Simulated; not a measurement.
# The substitutional impurity Ge_Si in Si (Fd-3m) at charge 0, part 3 of 3

One charge state (0) of a substitutional impurity in Si (Fd-3m), run in a cell of 72 host atoms with 1 Si taken out and 1 Ge put in.

Plane-wave PAW DFT, PBEsol; relaxation and single points of a defect supercell.

So far. Step 3 (Single point on the relaxed structure): Under PBEsol at the first k-point of a 2×2×2 shifted mesh, the highest filled state is spread over 72 of 72 atoms, and the lowest empty one, 0.79 eV above it, is spread over 72 of 72 atoms.

### Step 4. A variation

Level of this step: plane-wave PAW DFT, PBEsol; relaxation of a defect supercell at fixed charge, one choice changed.

The first relaxation is repeated from another random start, with a change in its input.

The input, q0.try0/input.yaml:

```yaml
crystal:
  lattice:
    - [0.0, 8.15058446, 8.15058446]
    - [8.15058446, 0.0, 8.15058446]
    - [10.86744594, 10.86744594, 0.0]
  atoms:
    - { symbol: Si, position: [0.25, 0.25, 0.1875] }
    - { symbol: Si, position: [0.16666667, 0.16666667, 0.125] }
[... 16 atom lines left out ...]
    - { symbol: Si, position: [0.25, 0.91666667, 0.4375] }
[... 13 atom lines left out ...]
    - { symbol: Si, position: [0.58333333, 0.58333333, 0.1875] }
[... 1 atom line left out ...]
    - { symbol: Ge, position: [0.58333333, 0.58333333, 0.4375] }
    - { symbol: Si, position: [0.5, 0.5, 0.375] }
[... 1 atom line left out ...]
    - { symbol: Si, position: [0.5, 0.5, 0.625] }
[... 2 atom lines left out ...]
    - { symbol: Si, position: [0.58333333, 0.91666667, 0.1875] }
[... 1 atom line left out ...]
    - { symbol: Si, position: [0.58333333, 0.91666667, 0.4375] }
    - { symbol: Si, position: [0.5, 0.83333333, 0.375] }
[... 6 atom lines left out ...]
    - { symbol: Si, position: [0.91666667, 0.25, 0.4375] }
[... 5 atom lines left out ...]
    - { symbol: Si, position: [0.91666667, 0.58333333, 0.1875] }
[... 1 atom line left out ...]
    - { symbol: Si, position: [0.91666667, 0.58333333, 0.4375] }
    - { symbol: Si, position: [0.83333333, 0.5, 0.375] }
[... 11 atom lines left out ...]
    - { symbol: Si, position: [0.83333333, 0.83333333, 0.875] }
  host:
    repeats: [3, 3, 4]
    atoms:
      - { symbol: Si, position: [0.75, 0.75, 0.75] }
      - { symbol: Si, position: [0.5, 0.5, 0.5] }
basis:
  ecutwfc: 420
  xc_grid: 2
hamiltonian:
  xc: pbesol
kpoints:
  mp_grid: { grid: [1, 1, 1] }
scf:
  occupations: { method: fixed }
  max_iter: 100
output:
  forces: true
  charged_corrections:
    epsilon: 13.29
    static_epsilon: 13.29
    defect_position: [0.583333, 0.583333, 0.4375]
relax:
  f_tol: 0.02
  max_steps: 40
  random_displacement: { seed: 3937 }
  constraints:
    - { sites: [0, 1, 2, 3, 4, 5, 6, 7, 8, 9, 11, 13, 14, 15, 16, 17, 19, 20, 21, 22, 23, 24, 25, 27, 29, 30, 31, 33, 38, 39, 41, 44, 45, 46, 47, 48, 49, 51, 52, 53, 54, 55, 57, 60, 61, 62, 63, 64, 65, 66, 67, 68, 69, 70, 71], fix: xyz }
```

Command:

```
dft run input.yaml --threads 4 --pin off --max-ram 6594MiB --backend cpu --events-out ev --progress --plain --runs-dir out
```

Numbers of over 12 decimals in the logs are rounded to 6 here.

The log of the run:

```text
[...]
Crystal: 72 atoms, lattice volume = 1443.893 Å³
Basis set: ecut = 420 eV, 28153 PW (Γ), exchange–correlation on 160×160×216 points (8 copies of the dense FFT grid, shifted against one another)
Bands: 221, of which v1, the nominal top of the filled ones, is band 149 counted from 1 (148 counted from 0)
Symmetry: 1 space group operations
k-points: 1
[...]
SCF iter   1: F=—  HF=-48366.189049 eV  |F-HF|=—  |Δ(HF+E_count)|=         —  Δρ=3.11e-3  dr2=1.30e-1  ethr=1.77e-3  ⟨swp⟩=5.0  Hψ=757  notcnv=0  defer=70
[...]
SCF iter   3: F=—  HF=-48366.164210 eV  |F-HF|=—  |Δ(HF+E_count)|=   8.45e-3  Δρ=2.00e-4  dr2=5.36e-4  ethr=1.54e-5  ⟨swp⟩=2.0  Hψ=306  notcnv=0  defer=40
automatic band count: iteration 3 solves 191 bands in place of 221: the levels show a gap, and the empty bands left out lie too high to hold charge; the band table lists the bands solved (type scf.n_extra_bands for more)
SCF iter   4: F=—  HF=-48366.164639 eV  |F-HF|=—  |Δ(HF+E_count)|=   4.28e-4  Δρ=9.05e-5  dr2=1.29e-4  ethr=1.80e-7  ⟨swp⟩=2.0  Hψ=304  notcnv=0  defer=37
[...]
SCF iter   6: F=-48366.164630 eV  HF=-48366.164630 eV  |F-HF|=1.52e-7  |Δ(HF+E_count)|=   1.08e-5  Δρ=7.56e-6  dr2=1.16e-6  ethr=3.36e-9  ⟨swp⟩=4.0  Hψ=577  notcnv=0
SCF 1 converged in 6 iterations: F = -48366.164630 eV  dr2 = 1.16e-6
[...]
relax step   1: F+E_penalty+E_count = -48366.16462982 eV  Δ(F+E_penalty+E_count) = +0.000e0 eV  max|allowed force component| = 1.529e0 eV/Å  Δτ_max = 0.0000 Å  (6 SCF iters, dr2 threshold 1.00e-5 eV, accepted)
[...]
[... 13 atoms left out ...]
  atom  27  Si     0.00133530     0.00088242     0.00000478
  [... 1 atom left out ...]
  atom  29  Si    -0.00317955    -0.00164994     0.00025304
  [... 3 atoms left out ...]
  atom  33  Si    -0.00022952    -0.00130961     0.00272971
  [... 1 atom left out ...]
  atom  35  Ge    -0.00003100    -0.00756979     0.00581483
  atom  36  Si    -0.00218176     0.00453359    -0.00672997
  [... 1 atom left out ...]
  atom  38  Si    -0.00894695     0.00607105    -0.00741105
  [... 5 atoms left out ...]
  atom  44  Si     0.00781767     0.00453486    -0.00730443
  [... 15 atoms left out ...]
  atom  60  Si    -0.00259758     0.01188455    -0.00302610
  [... 12 atoms left out ...]
  max |Σ_I F_I| component: 1.51e-5 eV/Å
--- Band table (eV) ---
[...]
--- Relaxed structure (4 steps of the walk, 4 accepted, 0 SCFs on fresh bases) ---
  F+E_penalty+E_count = -48366.76379589 eV   max|allowed force component| = 1.188e-2 eV/Å
  atoms:
    - { symbol: Si, position: [0.250000, 0.250000, 0.1875] }
    - { symbol: Si, position: [0.166667, 0.166667, 0.125000] }
    [... 8 atoms left out ...]
    - { symbol: Si, position: [0.249484, 0.583188, 0.437750] }
    [... 1 atom left out ...]
    - { symbol: Si, position: [0.249200, 0.583280, 0.688224] }
    [... 13 atoms left out ...]
    - { symbol: Si, position: [0.583171, 0.249547, 0.437731] }
    [... 1 atom left out ...]
    - { symbol: Si, position: [0.583228, 0.249389, 0.688193] }
    [... 3 atoms left out ...]
    - { symbol: Si, position: [0.583195, 0.583194, 0.187533] }
    [... 1 atom left out ...]
    - { symbol: Ge, position: [0.583062, 0.582978, 0.438238] }
    - { symbol: Si, position: [0.498932, 0.499032, 0.374151] }
    [... 1 atom left out ...]
    - { symbol: Si, position: [0.498525, 0.498801, 0.628111] }
    [... 5 atoms left out ...]
    - { symbol: Si, position: [0.499141, 0.836496, 0.373882] }
    [... 15 atoms left out ...]
    - { symbol: Si, position: [0.836525, 0.499064, 0.373916] }
    [... 12 atoms left out ...]
[key lines of the parts left out:]
SCF converged after 5 iterations
Free energy (F): -48366.763796 eV
Fermi energy:    6.281653 eV
```

Elapsed: 17 s, on 4 threads of Intel Xeon Platinum 8488C (Sapphire Rapids), shared host; peak memory 1.4 GiB; 59 s of CPU time.

What was changed: neighbours alone relax (within 4.5 A). The energy moves by 2.6 meV alone, so this change doesn't matter here.

### Step 5. A variation

A result that moves with a numerical setting isn't converged in it, so settings are changed against the first run's last step.

The input, q0.try1/input.yaml:

```yaml
crystal:
  lattice:
    - [0.0, 8.15058446, 8.15058446]
    - [8.15058446, 0.0, 8.15058446]
    - [10.86744594, 10.86744594, 0.0]
  atoms:
    - { symbol: Si, position: [0.24958807, 0.24987367, 0.18809392] }
    - { symbol: Si, position: [0.16654296, 0.16620872, 0.12548583] }
[... 8 atom lines left out ...]
    - { symbol: Si, position: [0.24919506, 0.58297094, 0.43820851] }
[... 15 atom lines left out ...]
    - { symbol: Si, position: [0.58307651, 0.2492235, 0.43817991] }
[... 5 atom lines left out ...]
    - { symbol: Si, position: [0.5828742, 0.58246443, 0.18810713] }
[... 1 atom line left out ...]
    - { symbol: Ge, position: [0.5827619, 0.58273389, 0.4387405] }
    - { symbol: Si, position: [0.49862703, 0.4986169, 0.37474079] }
[... 1 atom line left out ...]
    - { symbol: Si, position: [0.49825774, 0.49787039, 0.62879925] }
[... 2 atom lines left out ...]
    - { symbol: Si, position: [0.58316701, 0.91689141, 0.18745941] }
[... 1 atom line left out ...]
    - { symbol: Si, position: [0.5827938, 0.91701788, 0.43786902] }
    - { symbol: Si, position: [0.49873626, 0.8363734, 0.37417492] }
[... 12 atom lines left out ...]
    - { symbol: Si, position: [0.91675665, 0.58313621, 0.18735921] }
[... 1 atom line left out ...]
    - { symbol: Si, position: [0.91694715, 0.58298214, 0.4377838] }
    - { symbol: Si, position: [0.83636149, 0.49892576, 0.37408442] }
[... 11 atom lines left out ...]
    - { symbol: Si, position: [0.8328776, 0.83326977, 0.87531255] }
  host:
    repeats: [3, 3, 4]
    atoms:
      - { symbol: Si, position: [0.75, 0.75, 0.75] }
      - { symbol: Si, position: [0.5, 0.5, 0.5] }
basis:
  ecutwfc: 420
  xc_grid: 1
hamiltonian:
  xc: pbesol
kpoints:
  mp_grid: { grid: [1, 1, 1] }
scf:
  occupations: { method: fixed }
  max_iter: 100
output:
  forces: true
  eigenvalues: true
  charged_corrections:
    epsilon: 13.29
    static_epsilon: 13.29
    defect_position: [0.583333, 0.583333, 0.4375]
```

The log of the run:

```text
[...]
Crystal: 72 atoms, lattice volume = 1443.893 Å³
Basis set: ecut = 420 eV, 28153 PW (Γ)
Bands: 221, of which v1, the nominal top of the filled ones, is band 149 counted from 1 (148 counted from 0)
Symmetry: 1 space group operations
[...]
k-points: 1
[...]
SCF iter   1: F=—  HF=-48366.790519 eV  |F-HF|=—  |Δ(HF+E_count)|=         —  Δρ=3.08e-3  dr2=1.25e-1  ethr=1.77e-3  ⟨swp⟩=4.0  Hψ=808  notcnv=0  defer=70
[...]
SCF iter   7: F=-48366.766958 eV  HF=-48366.766958 eV  |F-HF|=7.05e-9  |Δ(HF+E_count)|=   4.02e-7  Δρ=1.79e-6  dr2=8.44e-8  ethr=3.36e-11  ⟨swp⟩=12.0  Hψ=863  notcnv=0
SCF 1 converged in 7 iterations: F = -48366.766958 eV  dr2 = 8.44e-8
[...]
SCF converged after 7 iterations
Free energy (F): -48366.766958 eV
[...]
Internal energy: -48366.766958 eV  (E = F + TS)
E sigma→0 (E₀):  -48366.766958 eV
Fermi energy:    6.284385 eV
[...]
--- Forces (eV/Å), atoms counted from 1 ---
  atom   1  Si    -0.00334976     0.00102442    -0.00023017
  atom   2  Si     0.00459590    -0.00255903     0.00170799
  [... 30 atoms left out ...]
  atom  33  Si    -0.00052049    -0.00649393    -0.00245655
  [... 1 atom left out ...]
  atom  35  Ge     0.00010752    -0.00307052     0.00091781
  atom  36  Si     0.00121563     0.00147993     0.00289509
  [... 1 atom left out ...]
  atom  38  Si     0.00257572    -0.00357880     0.00249295
  [... 2 atoms left out ...]
  atom  41  Si     0.00100527     0.00156840     0.00131032
  [... 1 atom left out ...]
  atom  43  Si    -0.00194431    -0.00054370    -0.00117906
  atom  44  Si     0.00032420     0.00496721    -0.00103106
  [... 12 atoms left out ...]
  atom  57  Si     0.00120772     0.00490460     0.00085343
  [... 1 atom left out ...]
  atom  59  Si     0.00406318     0.00190179    -0.00094461
  atom  60  Si    -0.00111633     0.00067849    -0.00273801
  [... 12 atoms left out ...]
  max |Σ_I F_I| component: 1.01e-3 eV/Å
--- Band table (eV) ---
[...]
```

Wall time 5.4 s (4 threads); peak memory 1.4 GiB; 19 s of CPU time.

The change under test: basis.xc_grid = 1 (was 2). Keys that steer the run, such as step limits, occupations and the start, can differ too, as the input shows.

The energy moves by -0.001 eV against the sound run on this structure.

### Step 6. What came out

| Item | Value |
| --- | --- |
| charge | 0 |
| total moment | none, the run has no spin polarisation |
| energy gained in the first finished relaxation of this state as set up | 2.16 eV, from the randomly displaced start |
| largest displacement from the ideal sites | 0.04 Å |
| neighbours of Ge35 | Si 2.38, Si 2.39, Si 2.39, Si 2.39, Si 3.84, Si 3.85, Si 3.85, Si 3.85, Si 3.85, Si 3.85, Si 3.85, Si 3.85, Si 3.85, Si 3.85 Å |
| move of Ge35 off its site | 0.01 Å |
| highest filled state at the first k-point | spread over 72 of 72 atoms |
| lowest empty state at the first k-point | 0.79 eV above it, spread over 72 of 72 atoms |

In words: At charge 0 the cell relaxes by 2.16 eV from its start (a figure that depends in part on that start) in its first finished relaxation; after the last one (PBEsol) atoms stand up to 0.04 Å from the ideal sites; at the first k-point the highest filled state is spread over 72 of 72 atoms and the lowest empty one lies 0.79 eV above it. place-levels (PBEsol) holds charge 0 at 0 μB, and puts (+1/0) at 0.00 eV (with band filling) and (0/−1) at 0.47 eV (with band filling) above the valence top, with a gap of 0.46 eV. The energy fell by 2.164 eV from the randomly displaced start; against the sites as typed, Si38 ends farthest off, by 0.04 Å, once the mean shift is taken out. Limits: PBEsol makes the gap too small and tends to spread out bound carriers.

[Logs are printed without paths, hosts, clocks, repeated set-up lines and the standing remarks that a program may print on its own settings, such as how far it seeks lower states.]

[Hosts, paths, dates, database ids (printed as entryN), source tags and the programs' standing remarks are cut or masked in the printed files.]

[A defect's name tells the site on which it was built; relaxed atoms can leave that site.]

[For some hosts the program warned that the k-mesh of the response run may be too coarse for force constants and the static dielectric constant; such warnings are not shown here.]
